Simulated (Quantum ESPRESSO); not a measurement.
# Monolayer GaS: surface electronic structure, part 4 of 9

Wanted: the bands by layer, the work function or ionisation potential, and valence spectra of monolayer GaS.

Quantum ESPRESSO 7.5; DFT, PBE, plane waves, ultrasoft GBRV pseudopotentials, scalar-relativistic (the session's first sound run).

So far, gap on the k-mesh (eV): step 2 (the crystal that the slab is cut from: self-consistent run) 1.58.

### 5. Relaxation

System of this step: GaS. The cell holds 4 atoms: 2 S and 2 Ga. Cell: a = 3.585 Å, b = 3.585 Å, c = 19.650 Å, α = 90.0°, β = 90.0°, γ = 120.0°. It derives from GaS. How the cell was made: sheets cut from a layered crystal; 1 sheet. Regions: L1, 1 atom (1 S); L2, 1 atom (1 Ga); L3, 1 atom (1 Ga); rest, 1 atom (1 S). Vacuum lies along c.

The cut or typed positions aren't at rest, and spectra shift with geometry, so the relaxation comes first. A dispersion term is on.

Input file relax.in:

```
&control
  calculation = 'vc-relax'
  prefix = 'pes'
  outdir = './tmp'
  pseudo_dir = './pp'
  tprnfor = .true.
  nstep = 45
  forc_conv_thr = 0.00117
/
&system
  ibrav = 0
  nat = 4
  ntyp = 2
  ecutwfc = 40.0
  ecutrho = 200.0
  occupations = 'smearing'
  nbnd = 33
  smearing = 'fd'
  degauss = 0.00147
  vdw_corr = 'dft-d3'
  dftd3_version = 4
/
&electrons
  conv_thr = 4e-09
  mixing_beta = 0.3
  electron_maxstep = 120
  mixing_mode = 'local-TF'
/
&ions
/
&cell
  cell_dofree = '2Dxy'
/
ATOMIC_SPECIES
S 32.0600 s_pbe_v1.4.uspp.F.UPF
Ga 69.7230 ga_pbe_v1.4.uspp.F.UPF
CELL_PARAMETERS angstrom
 3.585000000 0.000000000 0.000000000
 -1.792500000 3.104701073 0.000000000
 0.000000000 0.000000000 19.650000000
ATOMIC_POSITIONS crystal
S 0.666666667 0.333333333 0.618320611
Ga 0.333333333 0.666666667 0.563104326
Ga 0.333333333 0.666666667 0.436895674
S 0.666666667 0.333333333 0.381679389
K_POINTS automatic
6 6 1 0 0 0
```

Started as:

```bash
$ OMP_NUM_THREADS=1 mpirun -n 8 pw.x -nk 4 -in relax.in > relax.out
```

The log of the run:

```text
[banner, memory and clock lines left out]
Program PWSCF v.7.5 starts

          URL

     Message from routine setup:
     using ibrav=0 with symmetry is DISCOURAGED, use correct ibrav instead

     bravais-lattice index     =            0
     lattice parameter (alat)  =       6.7747  a.u.
     unit-cell volume          =    1475.9380 (a.u.)^3
     number of atoms/cell      =            4
     number of atomic types    =            2
     number of electrons       =        50.00
     number of Kohn-Sham states=           33
     kinetic-energy cutoff     =      40.0000  Ry
     charge density cutoff     =     200.0000  Ry
     scf convergence threshold =      4.0E-09
     mixing beta               =       0.3000
     number of iterations used =            8  local-TF  mixing
     energy convergence thresh.=      1.0E-04
     force convergence thresh. =      1.2E-03
     press convergence thresh. =      5.0E-01
     Exchange-correlation=  SLA  PW   PBX  PBC
                           (   1   4   3   4   0   0   0)
     nstep                     =           45

     celldm(1)=   6.774668  celldm(2)=   0.000000  celldm(3)=   0.000000
     celldm(4)=   0.000000  celldm(5)=   0.000000  celldm(6)=   0.000000

     crystal axes: (cart. coord. in units of alat)
               a(1) = (   1.000000   0.000000   0.000000 )
               a(2) = (  -0.500000   0.866025   0.000000 )
               a(3) = (   0.000000   0.000000   5.481172 )

     reciprocal axes: (cart. coord. in units 2 pi/alat)
               b(1) = (  1.000000  0.577350 -0.000000 )
               b(2) = (  0.000000  1.154701  0.000000 )
               b(3) = (  0.000000 -0.000000  0.182443 )

     PseudoPot. # 1 for S  read from file:
     ./pp/s_pbe_v1.4.uspp.F.UPF
     Pseudo is Ultrasoft + core correction, Zval =  6.0
     Generated by new atomic code, or converted to UPF format
     Using radial grid of  907 points,  6 beta functions with:
                l(1) =   0
                l(2) =   0
                l(3) =   1
                l(4) =   1
                l(5) =   2
                l(6) =   2
     Q(r) pseudized with  8 coefficients,  rinner =    1.300   1.300   1.300
                                                       1.300   1.300

     PseudoPot. # 2 for Ga read from file:
     ./pp/ga_pbe_v1.4.uspp.F.UPF
     Pseudo is Ultrasoft + core correction, Zval = 19.0
     Generated by new atomic code, or converted to UPF format
     Using radial grid of  871 points,  6 beta functions with:
                l(1) =   0
                l(2) =   0
                l(3) =   1
                l(4) =   1
                l(5) =   2
                l(6) =   2
     Q(r) pseudized with  8 coefficients,  rinner =    1.250   1.250   1.250
                                                       1.250   1.250

     atomic species   valence    mass     pseudopotential
     S                 6.00    32.06000     S ( 1.00)
     Ga               19.00    69.72300     Ga( 1.00)

     12 Sym. Ops. (no inversion) found

   Cartesian axes

     site n.     atom                  positions (alat units)
         1        S      tau(   1) = (   0.5000000   0.2886751   3.3891213  )
         2        Ga     tau(   2) = (  -0.0000000   0.5773503   3.0864714  )
         3        Ga     tau(   3) = (  -0.0000000   0.5773503   2.3947001  )
         4        S      tau(   4) = (   0.5000000   0.2886751   2.0920502  )

     DFT-D3 Dispersion Correction (3-body terms):
       Reference C6 values for interpolation:

         atom   Coordination number   C6
         S          0.000           268.01
         S          0.995           261.99
         S          1.990           251.62
         Ga         0.000           967.50
         Ga         0.960           843.30
         Ga         1.931           515.75
         Ga         2.923           344.63

       Values used:

         atom   Coordination number  R0_AB[au]  C6      C8
         S          3.085            3.128    251.62  12327.26
         Ga         4.352            3.740    344.63  38742.75
         Ga         4.352            3.740    344.63  38742.75
         S          3.085            3.128    251.62  12327.26

         Molecular C6 ( Ry / a.u.^6 ) =      4729.62

     number of k points=     7  Fermi-Dirac smearing, width (Ry)=  0.0015
                       cart. coord. in units 2pi/alat
        k(    1) = (   0.0000000   0.0000000   0.0000000), wk =   0.0555556
        k(    2) = (   0.0000000   0.1924501   0.0000000), wk =   0.3333333
        k(    3) = (   0.0000000   0.3849002   0.0000000), wk =   0.3333333
        k(    4) = (   0.0000000  -0.5773503   0.0000000), wk =   0.1666667
        k(    5) = (   0.1666667   0.2886751   0.0000000), wk =   0.3333333
        k(    6) = (   0.1666667   0.4811252   0.0000000), wk =   0.6666667
        k(    7) = (   0.3333333   0.5773503   0.0000000), wk =   0.1111111

     Dense  grid:    70463 G-vectors     FFT dimensions: (  32,  32, 180)

     Smooth grid:    50603 G-vectors     FFT dimensions: (  27,  27, 150)

     Initial potential from superposition of free atoms

     starting charge      47.9999, renormalised to      50.0000

     negative rho (up, down):  2.188E-03 0.000E+00
     Starting wfcs are   32 randomized atomic wfcs +    1 random wfcs

     per-process dynamical memory:    61.5 Mb

     Self-consistent Calculation

     iteration #  1     ecut=    40.00 Ry     beta= 0.30
     Davidson diagonalization with overlap
     ethr =  1.00E-02,  avg # of iterations =  7.0

     negative rho (up, down):  4.374E-03 0.000E+00

     total energy              =    -879.50718558 Ry
     estimated scf accuracy    <       9.37047261 Ry

     iteration #  2     ecut=    40.00 Ry     beta= 0.30
     Davidson diagonalization with overlap
     ethr =  1.00E-02,  avg # of iterations =  1.7

     negative rho (up, down):  9.020E-03 0.000E+00

     total energy              =    -878.84342787 Ry
     estimated scf accuracy    <       2.77356592 Ry

     iteration #  3     ecut=    40.00 Ry     beta= 0.30
     Davidson diagonalization with overlap
     ethr =  5.55E-03,  avg # of iterations =  2.0

     negative rho (up, down):  1.665E-02 0.000E+00

     total energy              =    -879.04572930 Ry
     estimated scf accuracy    <       0.30343103 Ry

     iteration #  4     ecut=    40.00 Ry     beta= 0.30
     Davidson diagonalization with overlap
     ethr =  6.07E-04,  avg # of iterations =  4.3

     negative rho (up, down):  2.087E-02 0.000E+00

     total energy              =    -879.08673720 Ry
     estimated scf accuracy    <       0.14508964 Ry

[...]
atomic species   valence    mass     pseudopotential
     S                 6.00    32.06000     S ( 1.00)
     Ga               19.00    69.72300     Ga( 1.00)

     12 Sym. Ops. (no inversion) found

   Cartesian axes

     site n.     atom                  positions (alat units)
         1        S      tau(   1) = (   0.4998699   0.2886000   3.3892960  )
         2        Ga     tau(   2) = (  -0.0000000   0.5772001   3.0827399  )
         3        Ga     tau(   3) = (  -0.0000000   0.5772001   2.3984316  )
         4        S      tau(   4) = (   0.4998699   0.2886000   2.0918756  )

     DFT-D3 Dispersion Correction (3-body terms):
       Reference C6 values for interpolation:

         atom   Coordination number   C6
         S          0.000           268.01
         S          0.995           261.99
         S          1.990           251.62
         Ga         0.000           967.50
         Ga         0.960           843.30
         Ga         1.931           515.75
         Ga         2.923           344.63

       Values used:

         atom   Coordination number  R0_AB[au]  C6      C8
         S          3.082            3.128    251.62  12327.26
         Ga         4.358            3.740    344.63  38742.75
         Ga         4.358            3.740    344.63  38742.75
         S          3.082            3.128    251.62  12327.26

         Molecular C6 ( Ry / a.u.^6 ) =      4729.62

     number of k points=     7  Fermi-Dirac smearing, width (Ry)=  0.0015
                       cart. coord. in units 2pi/alat
        k(    1) = (   0.0000000   0.0000000   0.0000000), wk =   0.0555556
        k(    2) = (  -0.0000000   0.1925002   0.0000000), wk =   0.3333333
        k(    3) = (  -0.0000000   0.3850003   0.0000000), wk =   0.3333333
        k(    4) = (   0.0000000  -0.5775005   0.0000000), wk =   0.1666667
        k(    5) = (   0.1667100   0.2887502   0.0000000), wk =   0.3333333
        k(    6) = (   0.1667100   0.4812504   0.0000000), wk =   0.6666667
        k(    7) = (   0.3334201   0.5775005   0.0000000), wk =   0.1111111

     Dense  grid:    70463 G-vectors     FFT dimensions: (  32,  32, 180)

     Smooth grid:    50579 G-vectors     FFT dimensions: (  27,  27, 150)

     Initial potential from superposition of free atoms

     starting charge      47.9999, renormalised to      50.0000

[...]
Starting wfcs are   32 randomized atomic wfcs +    1 random wfcs

     per-process dynamical memory:    63.8 Mb

     Self-consistent Calculation

[...]
c_bands:  2 eigenvalues not converged
     c_bands:  2 eigenvalues not converged
[...]
total energy              =    -879.12986796 Ry
[...]
iteration # 13     ecut=    40.00 Ry     beta= 0.30
     Davidson diagonalization with overlap
     ethr =  6.70E-08,  avg # of iterations =  2.7

[...]
total energy              =    -879.12987666 Ry
     estimated scf accuracy    <       0.00000044 Ry

     iteration # 14     ecut=    40.00 Ry     beta= 0.30
     Davidson diagonalization with overlap
     ethr =  8.78E-10,  avg # of iterations =  5.4

[...]
total energy              =    -879.12987590 Ry
     estimated scf accuracy    <       0.00000189 Ry

     iteration # 15     ecut=    40.00 Ry     beta= 0.30
     Davidson diagonalization with overlap
     ethr =  8.78E-10,  avg # of iterations =  2.9

     negative rho (up, down):  3.349E-04 0.000E+00

     total energy              =    -879.12987630 Ry
     estimated scf accuracy    <       0.00000001 Ry

     iteration # 16     ecut=    40.00 Ry     beta= 0.30
     Davidson diagonalization with overlap
     ethr =  2.81E-11,  avg # of iterations =  2.1

     negative rho (up, down):  3.315E-04 0.000E+00

     total energy              =    -879.12987631 Ry
     estimated scf accuracy    <       0.00000002 Ry

     iteration # 17     ecut=    40.00 Ry     beta= 0.30
     Davidson diagonalization with overlap
     ethr =  2.81E-11,  avg # of iterations =  2.0

     negative rho (up, down):  3.303E-04 0.000E+00

     total energy              =    -879.12987630 Ry
     estimated scf accuracy    <          6.3E-10 Ry

     iteration # 18     ecut=    40.00 Ry     beta= 0.30
     Davidson diagonalization with overlap
     ethr =  1.27E-12,  avg # of iterations =  4.1

     negative rho (up, down):  3.297E-04 0.000E+00

     total energy              =    -879.12987630 Ry
     estimated scf accuracy    <          2.0E-10 Ry

     iteration # 19     ecut=    40.00 Ry     beta= 0.30
     Davidson diagonalization with overlap
     ethr =  3.90E-13,  avg # of iterations =  2.9

     negative rho (up, down):  3.292E-04 0.000E+00

     total energy              =    -879.12987629 Ry
     estimated scf accuracy    <          5.5E-11 Ry

     iteration # 20     ecut=    40.00 Ry     beta= 0.30
     Davidson diagonalization with overlap
     ethr =  1.10E-13,  avg # of iterations =  2.0

     negative rho (up, down):  3.275E-04 0.000E+00

     End of self-consistent calculation

          k = 0.0000 0.0000 0.0000 (  6279 PWs)   bands (ev):

[...]
5.5244

          k =-0.0000 0.1925 0.0000 (  6266 PWs)   bands (ev):

[...]
5.8695

          k =-0.0000 0.3850 0.0000 (  6304 PWs)   bands (ev):

[...]
6.9065

          k = 0.0000-0.5775 0.0000 (  6342 PWs)   bands (ev):

[...]
7.7460

          k = 0.1667 0.2888 0.0000 (  6297 PWs)   bands (ev):

[...]
6.0597

          k = 0.1667 0.4813 0.0000 (  6297 PWs)   bands (ev):

   -94.8966 -94.8963 -94.8955 -94.8952 -94.8583 -94.8439 -15.6548 -15.5843
   -15.4422 -15.3787 -15.3158 -15.2645 -15.2601 -15.2003 -15.1623 -15.0337
   -12.9785 -12.8453  -7.7960  -6.9161  -4.6573  -4.1369  -4.0082  -3.0865
    -2.2416   1.7710   2.2803   3.6992   4.2701   4.5456   6.1308   6.9350
     7.0550

          k = 0.3334 0.5775 0.0000 (  6333 PWs)   bands (ev):

   -94.8965 -94.8965 -94.8955 -94.8955 -94.8583 -94.8439 -15.6602 -15.5943
   -15.4397 -15.3893 -15.3022 -15.2722 -15.2643 -15.1860 -15.1760 -15.0279
   -12.6848 -12.5855  -7.8693  -6.9992  -5.4415  -5.0517  -3.5152  -2.8928
    -2.6816   1.4013   2.5452   3.6492   4.4392   6.0109   6.9832   7.4289
     7.5437

     the Fermi energy is    -0.1043 ev

!    total energy              =    -879.12987629 Ry
     estimated scf accuracy    <          3.6E-12 Ry
     smearing contrib. (-TS)   =       0.00000000 Ry
     internal energy E=F+TS    =    -879.12987629 Ry

     The total energy is F=E-TS. E is the sum of the following terms:
     one-electron contribution =   -3258.19579154 Ry
     hartree contribution      =    1631.61580783 Ry
     xc contribution           =    -113.99484770 Ry
     ewald contribution        =     861.50558486 Ry
     DFT-D3 Dispersion         =      -0.06062974 Ry

     convergence has been achieved in  20 iterations

     negative rho (up, down):  3.275E-04 0.000E+00

     Forces acting on atoms (cartesian axes, Ry/au):

     atom    1 type  1   force =     0.00000000    0.00000000   -0.00067372
     atom    2 type  2   force =     0.00000000    0.00000000   -0.00014943
     atom    3 type  2   force =     0.00000000    0.00000000    0.00014943
     atom    4 type  1   force =     0.00000000    0.00000000    0.00067372

     Total force =     0.000976     Total SCF correction =     0.000007

     Computing stress (Cartesian axis) and pressure

     negative rho (up, down):  3.275E-04 0.000E+00
          total   stress  (Ry/bohr**3)                   (kbar)     P=       -1.04
  -0.00000229  -0.00000000   0.00000000           -0.34       -0.00        0.00
  -0.00000000  -0.00000229   0.00000000           -0.00       -0.34        0.00
   0.00000000   0.00000000  -0.00001664            0.00        0.00       -2.45

     XML data file, charge density, pseudopotentials, collected wavefunctions

                                        0.00s GPU  (     812 calls)
```

Wall time 54 s (8 MPI ranks of Arm Neoverse V2, shared host).

Step by step:

| step | energy less that of the first step (eV) | largest force (eV/Å) | volume (Å³) |
| --- | --- | --- | --- |
| 1 | 0.0000 | 0.2853 | 218.71 |
| 2 | -0.0028 | 0.1489 | 218.79 |
| 3 | -0.0037 | 0.0358 | 218.81 |
| 4 | -0.0037 | 0.0302 | 218.75 |
| 5 | -0.0038 | 0.0249 | 218.69 |
| 6 | -0.0039 | 0.0173 | 218.60 |
| 7 | -0.0037 | 0.0173 | 218.60 |

| cell as run | before | after | change |
| --- | --- | --- | --- |
| a (Å) | 3.585 | 3.584 | -0.0 % |
| b (Å) | 3.585 | 3.584 | -0.0 % |

The atoms that moved most (Å, along periodic axes as changes of fractional coordinates times the final cell, across vacuum about the mean position):

| atom | dx | dy | dz | length |
| --- | --- | --- | --- | --- |
| Ga2 | 0.000 | 0.000 | -0.013 | 0.013 |
| Ga3 | 0.000 | 0.000 | 0.013 | 0.013 |

The relaxed structure:

```cif
data_structure
_symmetry_space_group_name_H-M 'P 1'
_symmetry_Int_Tables_number 1
_cell_length_a 3.5841
_cell_length_b 3.5841
_cell_length_c 19.6500
_cell_angle_alpha 90.000
_cell_angle_beta 90.000
_cell_angle_gamma 120.000
_cell_volume 218.60
loop_
_atom_site_label
_atom_site_type_symbol
_atom_site_fract_x
_atom_site_fract_y
_atom_site_fract_z
_atom_site_occupancy
S1 S 0.66667 0.33333 0.61835 1
Ga2 Ga 0.33333 0.66667 0.56242 1
Ga3 Ga 0.33333 0.66667 0.43758 1
S4 S 0.66667 0.33333 0.38165 1
```

A gap read on the k-mesh alone can miss the band edges.

This step gave:

```
free energy       : -11961.1713 eV
Fermi energy      : -0.1043 eV
pressure          : -0.1040 GPa
gap on the k-mesh : 2.570 eV
```

The relaxation ends with a largest force of 0.017 eV/Å.

(Continued in part 5 of 9.)

[Logs are printed without paths, hosts, clocks, repeated set-up lines and the standing remarks that a program may print on its own settings, such as how far it seeks lower states.]

[Hosts, paths, dates, database ids (printed as entryN), source tags and the programs' standing remarks are cut or masked in the printed files.]

[Maps of the electrostatic potential energy from the unnamed code leave out the sawtooth potential of an applied field or a dipole correction, so their vacuum need not be flat; work functions include it.]
